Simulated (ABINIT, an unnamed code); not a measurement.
Computed results, one entry a study.

**Dysprosium (P6_3/mmc): phonons by linear response**

The structure is hexagonal, space group P6_3/mmc (No. 194). The conventional cell has a = 3.602 Å, b = 3.602 Å, c = 5.638 Å, α = 90.00°, β = 90.00°, γ = 120.00°. Nearest to Dy lie 12 Dy at 3.50 to 3.60 Å.

```
Dy
1.0
     3.60222    0.00000    0.00000
    -1.80111    3.11961    0.00000
     0.00000    0.00000    5.63846
Dy
2
Cartesian
  0.0000 2.0797 1.4096
  1.8011 1.0399 4.2288
```

- method: DFT PBE, scalar-relativistic, plane waves, PseudoDojo norm-conserving, 4f in core pseudopotentials
- program: ABINIT 10.8.3
- settings of one run: cutoff 19 Ha, 9×9×6 k-mesh, nonlocal form Legendre, Gaussian occupations, smearing width 0.01 Ha, tolvrs 1.00e-10, 3×3×2 q-mesh
- notes: The files freeze the 4f shell of Dy into the core, so its moment is left out. The program’s warnings: ASR/=0 not allowed with q/=0 => ASR reset to 0 locally 
. The base run prints -1.7 GPa, mostly the error of a finite basis; the relaxation, with a smoothed and higher cutoff, had brought the cell to rest. An error of this size shows a cutoff that is short for these files. These are harmonic frequencies at zero temperature: anharmonic shifts and linewidths and thermal expansion are left out. Spin-orbit coupling is left out, which can matter for the heavy elements here. In a metal the frequencies hang on the k mesh and the smearing, most of all near Kohn anomalies. The 4f electrons are frozen in the core as for a trivalent ion, so their moments and any magnetic order are left out. Electron-phonon sums were run after this but are left out, since no second program bore their λ out within 30 %; a λ that a log prints is not taken as a result.
- space group after relaxation: P6_3/mmc
- volume per atom: 31.7 Å³
- highest optical zone-centre mode (no LO-TO term): 107.3 cm⁻¹
- lowest optical zone-centre mode: 63.2 cm⁻¹
- q mesh: 3×3×2
- lowest mode on the q mesh (acoustic ones at the zone centre apart): 46.4 cm⁻¹
- zero-point energy per atom: 14.2 meV
- heat capacity at 300 K: 24.6 J/(mol atoms K)
- vibrational entropy at 300 K: 51.1 J/(mol atoms K)
- imaginary modes on the q mesh: none

Dysprosium (P6_3/mmc) is dynamically stable on the 3×3×2 mesh; its spectrum reaches 108 cm⁻¹. At the PBE level the optical modes of Dysprosium (P6_3/mmc) at the zone centre run from 63 to 107 cm⁻¹.

Wall times in the study that this comes from, which may hold more runs than are used here (ABINIT, PBE, Dy, 2 atoms), on shared hosts:

| run | k-mesh | cutoff | q-mesh | hardware | wall time |
| --- | --- | --- | --- | --- | --- |
| single point | 6×6×4 | 19 Ha | – | 8 MPI ranks of Arm Neoverse V2 | 3.6 s |
| relax cell and atoms | 9×9×6 | 25 Ha | – | 8 MPI ranks of Arm Neoverse V2 | 52 s |
| single point | 9×9×6 | 19 Ha | – | 8 MPI ranks of Arm Neoverse V2 | 8.1 s |
| zone-centre linear response | 9×9×6 | 19 Ha | – | 8 MPI ranks of Arm Neoverse V2 | 29 s |
| phonons by linear response | 9×9×6 | 19 Ha | 3×3×2 | 8 MPI ranks of Arm Neoverse V2 | 11 min |
| phonon dispersion | 9×9×6 | 19 Ha | 3×3×2 | 1 thread of Arm Neoverse V2 | 0.58 s |
| phonon density of states | 9×9×6 | 19 Ha | 3×3×2 | 1 thread of Arm Neoverse V2 | 0.55 s |

Each time is that of one step. Some steps read the files of earlier runs, which need not all be listed here.

[Host names and launcher messages were left out of these logs when they were recorded.]

[Logs are printed without paths, hosts, clocks, repeated set-up lines and the standing remarks that a program may print on its own settings, such as how far it seeks lower states.]

[Hosts, paths, dates, database ids (printed as entryN), source tags and the programs' standing remarks are cut or masked in the printed files.]
